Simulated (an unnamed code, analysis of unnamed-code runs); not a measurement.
# Does V_Cd go to the (001) surface of CaCd2P2?, part 3 of 3

How does the energy of V_Cd change with depth under the (001) face of CaCd2P2? Model: a cell of 40 host atoms with 1 Cd taken out, a symmetric slab with vacuum.

unnamed code; plane-wave PAW DFT, PBEsol; a slab with vacuum, neutral defects.

So far. Step 2 (The clean slab): On a dense mesh the slab's energy differs by 17 meV an atom, so the supercells take one more k-point along each vector. Step 3 (Does the supercell reconstruct?): Atoms end at most 0.03 Å from the small cell's positions, so the small cell's structure is at least a local minimum.

### 5. Energies and states

Level of this step: plane-wave PAW DFT, PBEsol, periodic cell with vacuum; single point of a neutral defect in a slab on the structure relaxed with PBEsol (unnamed code).

Single points on the relaxed structures give the energies, all at one sampling, and show where the defect's states lie.

Contents of layer2_M0.point.pbesol/input.yaml:

```yaml
crystal:
  lattice:
    - [8.584614, 0.0, 0.0]
    - [-4.292306, 7.434494, 0.0]
    - [0.0, 0.0, 25.0]
  atoms:
    - { symbol: Ca, position: [-0.00247825, -0.00074588, 0.36518094] }
    - { symbol: Ca, position: [0.00984654, 0.00487244, 0.63280877] }
[... 4 atom lines left out ...]
    - { symbol: P, position: [0.33353787, 0.1673306, 0.42216885] }
    - { symbol: P, position: [0.16892741, 0.33176069, 0.57048935] }
[... 4 atom lines left out ...]
    - { symbol: Cd, position: [0.1785254, 0.85686993, 0.46635319] }
[... 4 atom lines left out ...]
    - { symbol: P, position: [0.16894356, 0.83685554, 0.57056509] }
[... 4 atom lines left out ...]
    - { symbol: Cd, position: [0.6439822, 0.32242741, 0.46635381] }
[... 4 atom lines left out ...]
    - { symbol: P, position: [0.66396079, 0.33192382, 0.57052797] }
[... 10 atom lines left out ...]
    - { symbol: P, position: [0.83425881, 0.66656863, 0.7043942] }
basis:
  ecutwfc: 420
  xc_grid: 2
hamiltonian:
  xc: pbesol
kpoints:
  mp_grid: { grid: [3, 3, 1] }
scf:
  occupations: { method: fermi_dirac, width: 0.01 }
  max_iter: 80
output:
  forces: true
  eigenvalues: true
  eigenstates: { localisation: true }
  populations: true
  write_density: true
  write_potential: true
  volumetric_format: npy
checkpoint:
  write: "../layer2_M0.point.pbesol.run"
  compress: false
  write_wavefunctions: false
  write_every: 100000
```

Command:

```sh
> dft run input.yaml --threads 8 --pin off --max-ram 18841MiB --backend cpu --events-out ev --progress --plain --runs-dir out
```

Numbers of over 12 decimals in the logs are rounded to 6 here.

What it wrote:

```text
[...]
Crystal: 39 atoms, lattice volume = 1595.557 Å³
Basis set: ecut = 420 eV, 31229 PW (Γ), exchange–correlation on 120×120×360 points (8 copies of the dense FFT grid, shifted against one another)
Bands: 276, of which v1, the nominal top of the filled ones, is band 230 counted from 1 (229 counted from 0)
Symmetry: 1 space group operations
[...]
k-points: 5 of 9 (time reversal used)
[...]
SCF iter   1: F=—  HF=-148968.950185 eV  |F-HF|=—  |Δ(HF+E_count)|=         —  Δρ=4.89e-3  dr2=8.69e-1  ethr=1.77e-3  ⟨swp⟩=10.0  Hψ=6907  notcnv=0  defer=135
[...]
SCF iter  18: F=-148968.784592 eV  HF=-148968.784592 eV  |F-HF|=7.65e-8  |Δ(HF+E_count)|=   7.74e-9  Δρ=8.25e-7  dr2=8.37e-8  ethr=2.17e-11  ⟨swp⟩=28.0  Hψ=13728  notcnv=0
SCF 1 converged in 18 iterations: F = -148968.784592 eV  dr2 = 8.37e-8
[...]
WARN: The output density's exchange-correlation potential varies sharply where the density is thin. Do not read a vacuum level from v_tot or v_xc, or from such a field of the output density. [...]
SCF converged after 18 iterations
Free energy (F): -148968.784592 eV
[...]
Internal energy: -148968.767179 eV  (E = F + TS)
E sigma→0 (E₀):  -148968.775885 eV
Entropy (-TS):   -0.017413 eV (-0.446 meV/atom)
Fermi energy:    2.840308 eV
[...]
--- Forces (eV/Å), atoms counted from 1 ---
  atom   1  Ca     0.00024542    -0.00047063     0.00530835
  atom   2  Ca    -0.00422887    -0.00334645    -0.00147980
  [... 1 atom left out ...]
  atom   4  Cd     0.00249930    -0.00024859     0.00630930
  [... 2 atoms left out ...]
  atom   7  P      0.00019199     0.00001740     0.00690855
  atom   8  P     -0.00060505     0.00166242    -0.00475948
  [... 4 atoms left out ...]
  atom  13  Cd    -0.00131815     0.00071013     0.00731748
  [... 4 atoms left out ...]
  atom  18  P     -0.00031442     0.00129182    -0.01027790
  [... 2 atoms left out ...]
  atom  21  Ca     0.00554820    -0.00410393    -0.00001642
  [... 1 atom left out ...]
  atom  23  Cd    -0.00105666     0.00034705     0.00469937
  [... 4 atoms left out ...]
  atom  28  P     -0.00162176     0.00017265    -0.00519785
  [... 2 atoms left out ...]
  atom  31  Ca     0.00192762     0.00544553    -0.00160028
  [... 8 atoms left out ...]
  max |Σ_I F_I| component: 6.02e-5 eV/Å
--- Band table (eV; the first three rows and the last of 5) ---
[...]
[... further k-points left out ...]
--- Löwdin populations: 39 sites ---
  site symbol       q [e]
     0     Ca      8.4737
     1     Ca      8.4696
  [... 1 atom left out ...]
     3     Cd     18.8185
  [... 2 atoms left out ...]
     6      P      6.4672
     7      P      6.4215
  [... 4 atoms left out ...]
    12     Cd     18.8186
  [... 4 atoms left out ...]
    17      P      6.4231
  [... 2 atoms left out ...]
    20     Ca      8.4696
  [... 1 atom left out ...]
    22     Cd     18.8185
  [... 4 atoms left out ...]
    27      P      6.4231
  [... 2 atoms left out ...]
    30     Ca      8.4696
  [... 8 atoms left out ...]
  spilling = 0.013382 (of n_electrons = 460.000000)
```

The job ended after 2 min (8 threads of Arm Neoverse V1, shared host; peak memory 8.5 GiB; 16 min of CPU time).

The column dr2 measures how far the density is from self-consistency, as an energy; F and HF (Harris–Foulkes) agree once it is small.

States next to the filling edge at the first k-point, on the run's own zero (eigenstates.tsv). The participation number counts the atoms that a state is spread over, of 39; bands count from 0.

| spin | band | energy (eV) | occupation | participation | largest share on | share |
| --- | --- | --- | --- | --- | --- | --- |
| both | 221 | 2.138 | 2.00 | 11.4 | P17 | 0.13 |
| both | 222 | 2.276 | 2.00 | 15.8 | P17 | 0.13 |
| both | 223 | 2.277 | 2.00 | 15.8 | P37 | 0.16 |
| both | 224 | 2.440 | 2.00 | 13.8 | P28 | 0.17 |
| both | 225 | 2.440 | 2.00 | 13.7 | P8 | 0.18 |
| both | 226 | 2.518 | 2.00 | 25.1 | P8 | 0.06 |
| both | 227 | 2.983 | 0.00 | 19.5 | P26 | 0.09 |
| both | 228 | 2.983 | 0.00 | 19.5 | P16 | 0.09 |
| both | 229 | 3.228 | 0.00 | 19.9 | P28 | 0.10 |
| both | 230 | 3.228 | 0.00 | 19.9 | P8 | 0.11 |
| both | 231 | 4.083 | 0.00 | 28.5 | Cd12 | 0.05 |

Löwdin populations of the atoms near the centre, and their excess over far atoms of the same element, which can also hold differences between inequivalent host sites (the log counts sites from 0):

| atom | distance from the centre (Å) | electrons | excess |
| --- | --- | --- | --- |
| P8 | 2.57 | 6.421 | -0.058 |
| P28 | 2.58 | 6.423 | -0.056 |
| P18 | 2.58 | 6.423 | -0.056 |
| P7 | 2.91 | 6.467 | -0.012 |
| Cd23 | 2.93 | 18.819 | -0.023 |
| Cd13 | 2.93 | 18.819 | -0.023 |
| Cd4 | 2.94 | 18.818 | -0.023 |
| Ca31 | 3.37 | 8.470 | -0.012 |

Electrostatic potential energy in the ca plane at fractional y = 0.167, through the centre, with atoms of Cd and P within 0.45 Å of it. With pseudopotentials it is smooth inside the atoms' cores, unlike the true potential.

Ten even steps from '0' (-43 eV) to '9' (8 eV), each cell a mean:
```
99888899999999889999988889999999988999999999
98655689999987547898755578999998645799999999
97433468999973002788533358999997200389999999
86422358999971000687431347999996000179999999
97433468999972002788533358999997100389999999
98654579999986436898754578999998634799999999
99877899999998888999887889999999888899999999
99999999999999999999999999999999999999999999
99999999988899998889999999988889998899999999
99999999988899998889999999888889998899999999
99999999988899998889999999988889999999999999
99998899999999999999999999999999999999999999
99876789999987778999999999999999877899999999
98644468999973137999999999999998511489999999
97432358999840004899999999999997100169999999
97432358999830004899999999999997100169999999
98543468999962127999999999999998511489999999
99866689999987678999999999999999877899999999
99988899999999999999999999999999998999999999
99999999998899998889999999988889999999999999
99999999988899998889999999888889998899999999
99999999988899998889999999988889998899999999
99999999998999999999999999998899999999999999
```
Columns run along c (16.0 Å, from fractional 0.22 to 0.86 of the cell; values clipped at the 3rd and 97th percentile), rows up along a (8.6 Å). Atoms in or near the plane, at fractional coordinates: Cd at (0.28, 0.33), P at (0.42, 0.33), P at (0.71, 0.33), Cd at (0.27, 0.83), Cd at (0.54, 0.84), P at (0.43, 0.83), P at (0.70, 0.83).

Valence density in the ca plane at fractional y = 0.167, through the centre, with atoms of Cd and P within 0.45 Å of it. It is the smooth field of the valence electrons, not physical close to the nuclei.

Ten steps, logarithmic in the rise over the least value, from '0' (0 e/Å³) to '9' (23 e/Å³), each cell a mean:
```
00112110000011111110112111000001122110000000
01355321000112222111245421000011222210000000
02588631000122222212478742000012222221000000
03799841000122112212589862000012211221000000
02688731000122222212479752000012222221000000
01355421000112222111245521000011222210000000
00122110000011221110112211000001122110000000
00011111000000111100001111100000111110000000
00001111000000011110001111110000011110000000
00001111000000011110001111111000011110000000
00011111000000111110000111100000011110000000
00011110000011111100000000000000111110000000
00133211000112221100000000000001222210000000
01467631000122222100000000000012222221000000
02689851001222122100000000000012211221000000
02689851001222122100000000000012211221000000
01467631000122222100000000000012222221000000
00234311000112221100000000000001222210000000
00011110000011111100000000000000111110000000
00011111000000111110000111100000011110000000
00001111000000011110000111111000011110000000
00001111000000011110001111110000011110000000
00011111000000111100001111100000111110000000
```
Columns run along c (16.0 Å, from fractional 0.22 to 0.86 of the cell), rows up along a (8.6 Å). Atoms in or near the plane, at fractional coordinates: Cd at (0.28, 0.33), P at (0.42, 0.33), P at (0.71, 0.33), Cd at (0.27, 0.83), Cd at (0.54, 0.84), P at (0.43, 0.83), P at (0.70, 0.83).

Against the clean slab and Cd (hcp):

| layer | depth (Å) | total moment (μB) | formation energy (eV) | against the deepest layer (eV) |
| --- | --- | --- | --- | --- |
| 1 | 0.00 | 0 | 2.30 | 0.25 |
| 1 | 0.00 | 2 | 2.40 | 0.34 |
| 2 | 4.74 | 0 | 2.06 | 0.00 |
| 2 | 4.74 | 2 | 2.17 | 0.11 |

### 6. Summary of results

| Property | Result |
| --- | --- |
| highest less deepest of the layers obtained (PBEsol) | 0.25 eV |
| layer of the lowest energy (PBEsol) | 2 |

What this shows: Under PBEsol V_Cd is 0.25 eV higher in layer 1 than in layer 2, 4.7 Å down, so of the sites run the one at the surface is the less favoured. The clean slab's gap at this sampling is 0.87 eV. Limits: neutral states alone; one site a layer, which need not be the same crystallographic site in every layer, at most four layers; one defect on one side of the slab, 8.6 Å from its images and with no dipole correction; the deepest layer of so thin a slab is not yet bulk, and the thickness was not varied; the in-plane lattice is the database's, not relaxed here; no adsorbates, no temperature.

[Logs are printed without paths, hosts, clocks, repeated set-up lines and the standing remarks that a program may print on its own settings, such as how far it seeks lower states.]

[Hosts, paths, dates, database ids (printed as entryN), source tags and the programs' standing remarks are cut or masked in the printed files.]

[Maps of the electrostatic potential energy from the unnamed code leave out the sawtooth potential of an applied field or a dipole correction, so their vacuum need not be flat.]
